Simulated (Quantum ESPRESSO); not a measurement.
**Collinear magnetic orders of NaFeO2 with Quantum ESPRESSO**

Does NaFeO2 prefer parallel or opposed moments, or none?

Calculated with Quantum ESPRESSO 7.5; PBEsol; plane waves with GBRV 1.5 PBEsol potentials, no spin-orbit coupling.

Most raw output is cut from this account.

### 1. Starting point

The structure is trigonal, space group R-3m (No. 166). Conventional cell: a = 3.018 Å, b = 3.018 Å, c = 16.011 Å, α = 90.00°, β = 90.00°, γ = 120.00°. Na has 6 O at 2.35 Å nearest. Fe has 6 O at 2.06 Å nearest. O has 3 Fe at 2.06 Å and 3 Na at 2.35 Å nearest. Farther neighbours and most contacts between anions are not listed.

As a file:

```cif
data_structure
_symmetry_space_group_name_H-M 'P 1'
_symmetry_Int_Tables_number 1
_cell_length_a 5.6143
_cell_length_b 5.6143
_cell_length_c 5.6143
_cell_angle_alpha 31.183
_cell_angle_beta 31.183
_cell_angle_gamma 31.183
_cell_volume 42.10
loop_
_atom_site_label
_atom_site_type_symbol
_atom_site_fract_x
_atom_site_fract_y
_atom_site_fract_z
_atom_site_occupancy
Na1 Na 0.00000 0.00000 0.00000 1
Fe2 Fe 0.50000 0.50000 0.50000 1
O3 O 0.76514 0.76514 0.76514 1
O4 O 0.23486 0.23486 0.23486 1
```

The cell comes from Materials Project 2023-11-01, a database of computed structures, and need not be the stable phase.

### 2. Run 1, typed as ferro +

The signs are those of the starting moments on the seeded atoms, the atoms that are given a moment.

pw.in reads:

```
&CONTROL
  calculation = 'scf'
  prefix = 'pwscf'
  outdir = './tmp'
  pseudo_dir = './pseudo'
  disk_io = 'nowf'
/
&SYSTEM
  ibrav = 0
  celldm(1) = 8
  nat = 4
  ntyp = 3
  ecutwfc = 40
  ecutrho = 280
  nbnd = 29
  occupations = 'smearing'
  smearing = 'fd'
  degauss = 0.00367493
  nspin = 2
  starting_magnetization(1) = 0
  starting_magnetization(2) = 0.25
  starting_magnetization(3) = 0
/
&ELECTRONS
  conv_thr = 8d-09
  electron_maxstep = 150
  mixing_beta = 0.3
/
ATOMIC_SPECIES
Na     22.9898 na_pbesol_v1.5.uspp.F.UPF
Fe     55.8450 fe_pbesol_v1.5.uspp.F.UPF
O      15.9990 o_pbesol_v1.2.uspp.F.UPF
CELL_PARAMETERS alat
   0.3564502976293    0.2057966752795    1.2606964659090
  -0.3564502976293    0.2057966752795    1.2606964659090
   0.0000000000000   -0.4115933505589    1.2606964659090
ATOMIC_POSITIONS crystal
Na      0.0000000000    0.0000000000    0.0000000000
Fe      0.5000000000    0.5000000000    0.5000000000
O       0.7651388400    0.7651388400    0.7651388400
O       0.2348611600    0.2348611600    0.2348611600
K_POINTS automatic
8 8 8 0 0 0
```

The run is started by

```console
$ OMP_NUM_THREADS=1 mpirun -n 4 pw.x -nk 4 -in pw.in > pw.out
```

It took 38 s on 4 MPI ranks of Intel Xeon 6975P-C (Granite Rapids), shared host; peak memory 0.59 GiB.

Spin moment in the atom's sphere by atom:

```csv
atom,spin moment in the atom's sphere (μB)
Na1,0.01
Fe2,3.78
O3,0.36
O4,0.36
```

Read from the output:

```yaml
smearing_term_ts: 0.01292 eV
magnetization: 4.87 μB
absolute_magnetization: 4.874 μB
final_state: ferromagnetic
```

Spin density in the ac plane of the conventional cell at fractional y = 0.000, with atoms of Na and Fe and O within 0.2 Å of it.

Values in e/Å³, 24 rows by 14 columns, each cell a mean:
```
0.0 0.0 0.0 0.0 0.0 0.0 0.0 0.0 0.0 0.0 0.0 0.0 0.0 0.0
0.0 0.0 0.0 0.0 0.0 0.0 0.0 0.0 0.0 0.0 0.0 0.0 0.0 0.0
0.0 0.0 0.0 0.0 0.0 0.0 0.0 0.0 0.0 0.0 0.0 0.0 0.0 0.0
0.0 0.0 0.0 0.0 0.0 0.1 0.1 0.1 0.1 0.1 0.0 0.0 0.0 0.0
0.1 0.1 0.0 0.0 0.0 0.1 0.1 0.1 0.1 0.1 0.0 0.0 0.1 0.1
0.6 0.5 0.2 0.1 0.0 0.0 0.0 0.0 0.0 0.0 0.0 0.1 0.3 0.5
0.1 0.1 0.1 0.0 0.0 0.0 0.0 0.0 0.0 0.0 0.0 0.0 0.1 0.1
0.0 0.0 0.0 0.0 0.0 0.0 0.0 0.0 0.0 0.0 0.0 0.0 0.0 0.0
0.0 0.0 0.0 0.0 0.0 0.0 0.0 0.0 0.0 0.0 0.0 0.0 0.0 0.0
0.0 0.0 0.0 0.0 0.0 0.0 0.0 0.0 0.0 0.0 0.0 0.0 0.0 0.0
0.3 0.2 0.1 0.1 0.0 0.0 0.0 0.0 0.0 0.0 0.0 0.1 0.1 0.2
6.1 4.5 1.9 0.5 0.1 0.0 0.0 0.0 0.0 0.0 0.2 0.8 2.3 5.0
4.0 2.8 1.2 0.4 0.1 0.0 0.0 0.0 0.0 0.0 0.1 0.5 1.5 3.2
0.1 0.1 0.1 0.0 0.0 0.0 0.0 0.0 0.0 0.0 0.0 0.0 0.1 0.1
0.0 0.0 0.0 0.0 0.0 0.0 0.0 0.0 0.0 0.0 0.0 0.0 0.0 0.0
0.0 0.0 0.0 0.0 0.0 0.0 0.0 0.0 0.0 0.0 0.0 0.0 0.0 0.0
0.0 0.0 0.0 0.0 0.0 0.0 0.0 0.0 0.0 0.0 0.0 0.0 0.0 0.0
0.2 0.2 0.1 0.0 0.0 0.0 0.0 0.0 0.0 0.0 0.0 0.0 0.1 0.2
0.6 0.5 0.2 0.1 0.0 0.0 0.0 0.0 0.0 0.0 0.0 0.1 0.3 0.5
0.0 0.0 0.0 0.0 0.0 0.1 0.1 0.2 0.1 0.1 0.0 0.0 0.0 0.0
0.0 0.0 0.0 0.0 0.0 0.1 0.1 0.1 0.1 0.1 0.0 0.0 0.0 0.0
0.0 0.0 0.0 0.0 0.0 0.0 0.0 0.0 0.0 0.0 0.0 0.0 0.0 0.0
0.0 0.0 0.0 0.0 0.0 0.0 0.0 0.0 0.0 0.0 0.0 0.0 0.0 0.0
0.0 0.0 0.0 0.0 0.0 0.0 0.0 0.0 0.0 0.0 0.0 0.0 0.0 0.0
```
Columns run along a (3.0 Å), rows up along c (16.0 Å), edges of the conventional cell, whose origin can differ from the input's. Atoms in or near the plane, at fractional coordinates: Na at (0.00, 0.00), Fe at (0.00, 0.50), O at (0.00, 0.77), O at (0.00, 0.23).

Valence density in the ac plane of the conventional cell at fractional y = 0.000, with atoms of Na and Fe and O within 0.2 Å of it. It is the smooth field of the valence electrons, not physical close to the nuclei.

Ten steps, logarithmic in the rise over the least value, from '0' (0 e/Å³) to '9' (19 e/Å³), each cell a mean:
```
87520000001358
00001111111000
00011222221000
11111222221111
54322122112334
77642110113467
54321000001234
00000001000000
00000001000000
00001111111000
33211222221223
99742111113589
98642111112478
11111222221111
00000111110000
00000011100000
11100000000011
65431100012356
77642111113467
33221222222223
00011222221100
00011222221000
21100111110011
98631000001479
```
Columns run along a (3.0 Å), rows up along c (16.0 Å), edges of the conventional cell, whose origin can differ from the input's. Atoms in or near the plane, at fractional coordinates: Na at (0.00, 0.00), Fe at (0.00, 0.50), O at (0.00, 0.77), O at (0.00, 0.23).

### 3. Run 2 (antiferro q=(1/2,1/2,1/2) +−)

The cell is doubled to 8 atoms to hold this order. The wavevector q is in fractions of the reciprocal vectors of the crystal's primitive cell, as the cells of these inputs are built from it; moments change sign between cells as cos(2π q·R).

pw.in reads:

```
&CONTROL
  calculation = 'scf'
  prefix = 'pwscf'
  outdir = './tmp'
  pseudo_dir = './pseudo'
  disk_io = 'nowf'
/
&SYSTEM
  ibrav = 0
  celldm(1) = 8
  nat = 8
  ntyp = 4
  ecutwfc = 40
  ecutrho = 280
  nbnd = 49
  occupations = 'smearing'
  smearing = 'fd'
  degauss = 0.00367493
  nspin = 2
  starting_magnetization(1) = 0
  starting_magnetization(2) = 0.25
  starting_magnetization(3) = -0.25
  starting_magnetization(4) = 0
/
&ELECTRONS
  conv_thr = 1.6d-08
  electron_maxstep = 150
  mixing_beta = 0.3
/
ATOMIC_SPECIES
Na     22.9898 na_pbesol_v1.5.uspp.F.UPF
Fe1    55.8450 fe_pbesol_v1.5.uspp.F.UPF
Fe2    55.8450 fe_pbesol_v1.5.uspp.F.UPF
O      15.9990 o_pbesol_v1.2.uspp.F.UPF
CELL_PARAMETERS alat
   0.7129005952585    0.4115933505589    2.5213929318180
   0.0000000000000    0.4115933505589    2.5213929318180
   0.3564502976293   -0.2057966752795    2.5213929318180
ATOMIC_POSITIONS crystal
Na      0.0000000000    0.0000000000    0.0000000000
Na      0.5000000000    0.0000000000    0.0000000000
Fe1     0.7500000000    0.5000000000    0.5000000000
Fe2     0.2500000000    0.5000000000    0.5000000000
O       0.6174305800    0.7651388400    0.7651388400
O       0.1174305800    0.7651388400    0.7651388400
O       0.8825694200    0.2348611600    0.2348611600
O       0.3825694200    0.2348611600    0.2348611600
K_POINTS automatic
4 8 8 0 0 0
```

The job ended after 5 min (4 MPI ranks; peak memory 2.4 GiB).

Spin moment in the atom's sphere by atom:

```csv
atom,spin moment in the atom's sphere (μB)
Na1,0.00
Na2,0.00
Fe3,3.78
Fe4,-3.78
O5,-0.35
O6,0.35
O7,-0.35
O8,0.35
```

Numbers from this step:

- smearing term TS: 0.02622 eV
- magnetization: 0 μB
- absolute magnetization: 9.712 μB
- final state: antiferromagnetic

Spin density in the ac plane at fractional y = 0.000, with atoms of Na within 0.2 Å of it.

Ten even steps from '0' (-0.083 e/Å³) to '9' (0.083 e/Å³), each cell a mean:
```
54444444555444444555555544455555
55544444445444444445555555455555
55554444444444444444555555555555
55555444433444444444455556655555
55555544443234444444445555676555
55555555444311344444444455568865
55555555544431024444444445556897
85555555554443101444444444555689
98655555555544420134454444445557
79865545555554442013445444444555
56786544566555544321345543344445
55577654456765554442234554323444
45556665445677655444333455432234
44455565544568865554443445543113
24445555554556997555444444544300
02444555555555689755544444444431
10134445555555558986555444444444
42113444555555555788655544444444
44322344455555555567765554444444
44443334444555555555666555544444
44444434444455555555556555554444
44444444444445555555555555555444
44444555444444555555544455555544
44444455554444445555554444555555
```
Columns run along a (11.2 Å), rows up along c (10.8 Å). Atoms in or near the plane, at fractional coordinates: Na at (0.00, 0.00), Na at (0.50, 0.00).

Valence density in the ac plane at fractional y = 0.000, with atoms of Na within 0.2 Å of it. It is the smooth field of the valence electrons, not physical close to the nuclei.

Ten steps, logarithmic in the rise over the least value, from '_' (0 e/Å³) to '@' (25 e/Å³), each cell a mean:
```
@@@@##::____......__________..++@@@@##::____......__________..++
==%%@@##--____........__________==%%@@##--____........__________
__::**%%**--____..::....__________::**%%**--____..::....________
____..==**++::__..::::::....________..==**++::__..::::::....____
________::====::__..::----::..__________::====::__..::----::..__
__________..::::..__..::----::..__________..::::..__..::----::..
::..__________......____::--==--::..__________......____::--==--
--::..____________________..--==--::..____________________..--==
====::..____......__________..--====::..____......__________..--
::--==--..____........________..::--==--..____........________..
__::------........::::..__________::------........::::..________
____..::--::........::::::..________..::--::........::::::..____
______....::::........::--::..________....::::........::--::..__
__________....::........------::__________....::........------::
::..__________......____..--====::..__________......____..--====
==--..____________..______..::====--..____________..______..::==
--==--::______..____________..::--==--::______..____________..::
::--==--::____..::..__________..::--==--::____..::..__________..
__..::----::..__::----..__________..::----::..__::----..________
____..::::::::..__::====::__________..::::::::..__::====::______
________..::::..____--**##++..__________..::::..____--**##++..__
__________........____--##%%##::__________........____--##%%##::
==..________........____--##@@%%==..________........____--##@@%%
@@**..__________....______::##@@@@**..__________....______::##@@
```
Columns run along a (11.2 Å), rows up along c (10.8 Å). Atoms in or near the plane, at fractional coordinates: Na at (0.00, 0.00), Na at (0.50, 0.00).

### 4. Start 3: antiferro q=(0,1/2,1/2) +−

This order needs a doubled cell of 8 atoms.

pw.in reads:

```
&CONTROL
  calculation = 'scf'
  prefix = 'pwscf'
  outdir = './tmp'
  pseudo_dir = './pseudo'
  disk_io = 'nowf'
/
&SYSTEM
  ibrav = 0
  celldm(1) = 8
  nat = 8
  ntyp = 4
  ecutwfc = 40
  ecutrho = 280
  nbnd = 49
  occupations = 'smearing'
  smearing = 'fd'
  degauss = 0.00367493
  nspin = 2
  starting_magnetization(1) = 0
  starting_magnetization(2) = 0.25
  starting_magnetization(3) = -0.25
  starting_magnetization(4) = 0
/
&ELECTRONS
  conv_thr = 1.6d-08
  electron_maxstep = 150
  mixing_beta = 0.3
/
ATOMIC_SPECIES
Na     22.9898 na_pbesol_v1.5.uspp.F.UPF
Fe1    55.8450 fe_pbesol_v1.5.uspp.F.UPF
Fe2    55.8450 fe_pbesol_v1.5.uspp.F.UPF
O      15.9990 o_pbesol_v1.2.uspp.F.UPF
CELL_PARAMETERS alat
   0.3564502976293    0.2057966752795    1.2606964659090
  -0.7129005952585    0.4115933505589    2.5213929318180
  -0.3564502976293   -0.2057966752795    2.5213929318180
ATOMIC_POSITIONS crystal
Na      0.0000000000    0.0000000000    0.0000000000
Na      0.0000000000    0.5000000000    0.0000000000
Fe1     0.5000000000    0.0000000000    0.5000000000
Fe2     0.5000000000    0.5000000000    0.5000000000
O       0.7651388400    0.0000000000    0.7651388400
O       0.7651388400    0.5000000000    0.7651388400
O       0.2348611600    0.0000000000    0.2348611600
O       0.2348611600    0.5000000000    0.2348611600
K_POINTS automatic
8 4 8 0 0 0
```

It took 5.7 min on 4 MPI ranks; peak memory 1.7 GiB; 23 min of CPU time.

Spin moment in the atom's sphere by atom:

```csv
atom,spin moment in the atom's sphere (μB)
Na1,0.01
Na2,-0.01
Fe3,3.67
Fe4,-3.67
O5,-0.11
O6,0.11
O7,-0.11
O8,0.11
```

Numbers from this step:

| Property | Result |
| --- | --- |
| smearing term TS | 0.007550 eV |
| magnetization | 0 μB |
| absolute magnetization | 8.429 μB |
| final state | antiferromagnetic |

### 5. Start 4: no spin polarisation

pw.in reads:

```
&CONTROL
  calculation = 'scf'
  prefix = 'pwscf'
  outdir = './tmp'
  pseudo_dir = './pseudo'
  disk_io = 'nowf'
/
&SYSTEM
  ibrav = 0
  celldm(1) = 8
  nat = 4
  ntyp = 3
  ecutwfc = 40
  ecutrho = 280
  nbnd = 27
  occupations = 'smearing'
  smearing = 'fd'
  degauss = 0.00367493
/
&ELECTRONS
  conv_thr = 8d-09
  electron_maxstep = 150
  mixing_beta = 0.3
/
ATOMIC_SPECIES
Na     22.9898 na_pbesol_v1.5.uspp.F.UPF
Fe     55.8450 fe_pbesol_v1.5.uspp.F.UPF
O      15.9990 o_pbesol_v1.2.uspp.F.UPF
CELL_PARAMETERS alat
   0.3564502976293    0.2057966752795    1.2606964659090
  -0.3564502976293    0.2057966752795    1.2606964659090
   0.0000000000000   -0.4115933505589    1.2606964659090
ATOMIC_POSITIONS crystal
Na      0.0000000000    0.0000000000    0.0000000000
Fe      0.5000000000    0.5000000000    0.5000000000
O       0.7651388400    0.7651388400    0.7651388400
O       0.2348611600    0.2348611600    0.2348611600
K_POINTS automatic
8 8 8 0 0 0
```

Run time: 15 s. Hardware: 4 MPI ranks; peak memory 0.41 GiB.

Read from the output:

```
smearing term TS : 0.08161 eV
final state      : non-magnetic (no spin polarisation)
```

### 6. The states side by side

An order is kept where moments of 0.15 μB or more survive with the typed signs; meshes match where a doubled cell samples the same k points as the first cell.

Orders:

```csv
start,final state,typed order kept,energy over the lowest (meV a seeded atom),largest site moment (μB),net moment (μB a cell of the first run),mesh matched,CPU time (s)
ferro +,ferromagnetic,yes,106.6,3.777,4.87,yes,151.1
"antiferro q=(1/2,1/2,1/2) +-",antiferromagnetic,yes,102.8,3.775,0,yes,1191
"antiferro q=(0,1/2,1/2) +-",antiferromagnetic,yes,0,3.67,0,yes,1362
no spin polarisation,non-magnetic,-,652.7,0,0,yes,59.58
```

### 7. A Heisenberg model

E = −Σ J e·e over ordered pairs of unit vectors, so each pair counts twice. As many shells are taken as there are differences of energy, so the couplings are solved for and no residual tests the model; further shells are folded in, and shells whose pairs keep their relative signs in all orders cancel and are not probed. Couplings from the energies:

```csv
pair,distance (Å),neighbours an atom,J (meV)
Fe-Fe,3.018,6,-13.01
Fe-Fe,5.614,6,-0.3216
```

### 8. The lowest state again, with its states saved

pw.in reads:

```
&CONTROL
  calculation = 'scf'
  prefix = 'pwscf'
  outdir = './tmp'
  pseudo_dir = './pseudo'
  disk_io = 'low'
/
&SYSTEM
  ibrav = 0
  celldm(1) = 8
  nat = 8
  ntyp = 4
  ecutwfc = 40
  ecutrho = 280
  nbnd = 53
  occupations = 'smearing'
  smearing = 'fd'
  degauss = 0.00367493
  nspin = 2
  starting_magnetization(1) = 0
  starting_magnetization(2) = 0.25
  starting_magnetization(3) = -0.25
  starting_magnetization(4) = 0
/
&ELECTRONS
  conv_thr = 1.6d-08
  electron_maxstep = 150
  mixing_beta = 0.3
/
ATOMIC_SPECIES
Na     22.9898 na_pbesol_v1.5.uspp.F.UPF
Fe1    55.8450 fe_pbesol_v1.5.uspp.F.UPF
Fe2    55.8450 fe_pbesol_v1.5.uspp.F.UPF
O      15.9990 o_pbesol_v1.2.uspp.F.UPF
CELL_PARAMETERS alat
   0.3564502976293    0.2057966752795    1.2606964659090
  -0.7129005952585    0.4115933505589    2.5213929318180
  -0.3564502976293   -0.2057966752795    2.5213929318180
ATOMIC_POSITIONS crystal
Na      0.0000000000    0.0000000000    0.0000000000
Na      0.0000000000    0.5000000000    0.0000000000
Fe1     0.5000000000    0.0000000000    0.5000000000
Fe2     0.5000000000    0.5000000000    0.5000000000
O       0.7651388400    0.0000000000    0.7651388400
O       0.7651388400    0.5000000000    0.7651388400
O       0.2348611600    0.0000000000    0.2348611600
O       0.2348611600    0.5000000000    0.2348611600
K_POINTS automatic
8 4 8 0 0 0
```

The job ended after 6.3 min (4 MPI ranks; peak memory 1.6 GiB; 25 min of CPU time).

Read from the output:

| Property | Result |
| --- | --- |
| smearing term TS | 0.007545 eV |
| magnetization | 0 μB |
| absolute magnetization | 8.429 μB |
| final state | antiferromagnetic |
| largest moment | 3.670 μB |

### 9. Another way to count moments

projwfc.x projects the saved states on orthogonalised atomic orbitals of the pseudopotential files.

Run time: 4.5 s. Hardware: 4 MPI ranks; peak memory 0.57 GiB; 18 s of CPU time.

```csv
atom,moment in the sphere (μB),Löwdin moment (μB),Löwdin charge (e)
Na1,0.007,0.010,8.235
Na2,-0.007,-0.010,8.235
Fe3,3.670,3.961,15.470
Fe4,-3.670,-3.961,15.470
O5,-0.106,-0.118,6.597
O6,0.106,0.118,6.597
O7,-0.106,-0.118,6.597
O8,0.106,0.118,6.597
```

### 10. What came out

| Quantity | Value |
| --- | --- |
| lowest state found | antiferromagnetic (from antiferro q=(0,1/2,1/2) +-) |
| largest site moment | 3.67 μB |
| next state with moments | antiferromagnetic, 103 meV a seeded atom higher |
| state without moments | 653 meV a seeded atom higher |
| J of the weightiest shell (Fe-Fe, 3.02 Å; E = −Σ J e·e, ordered pairs) | -13.0 meV |

Forming the moments gains more than four times the spread of the orders, as local moments do. The largest moment changes by 2.8 % between the kept orders, as for well localised moments. The largest moment reads 3.67 μB in the sphere and 3.96 μB by Löwdin projection; a site moment hangs on how space is shared out. Only these 4 starts were compared; other wavevectors, canted and longer-period orders were not. No Hubbard term acts here. In such compounds local and semilocal functionals without one often delocalise the d electrons, and can shrink or lose moments and miss the size, sign and order of the couplings.

[Logs and program files are shortened in this print: banners, set-up blocks, solver, clock and traceback lines can be left out without a mark of their own.]

[Logs are printed without paths, hosts, clocks, repeated set-up lines and the standing remarks that a program may print on its own settings, such as how far it seeks lower states.]

[Hosts, paths, dates, database ids (printed as entryN), source tags and the programs' standing remarks are cut or masked in the printed files.]

[Where a cell is said to come from a database of computed structures, the database is the Materials Project.]
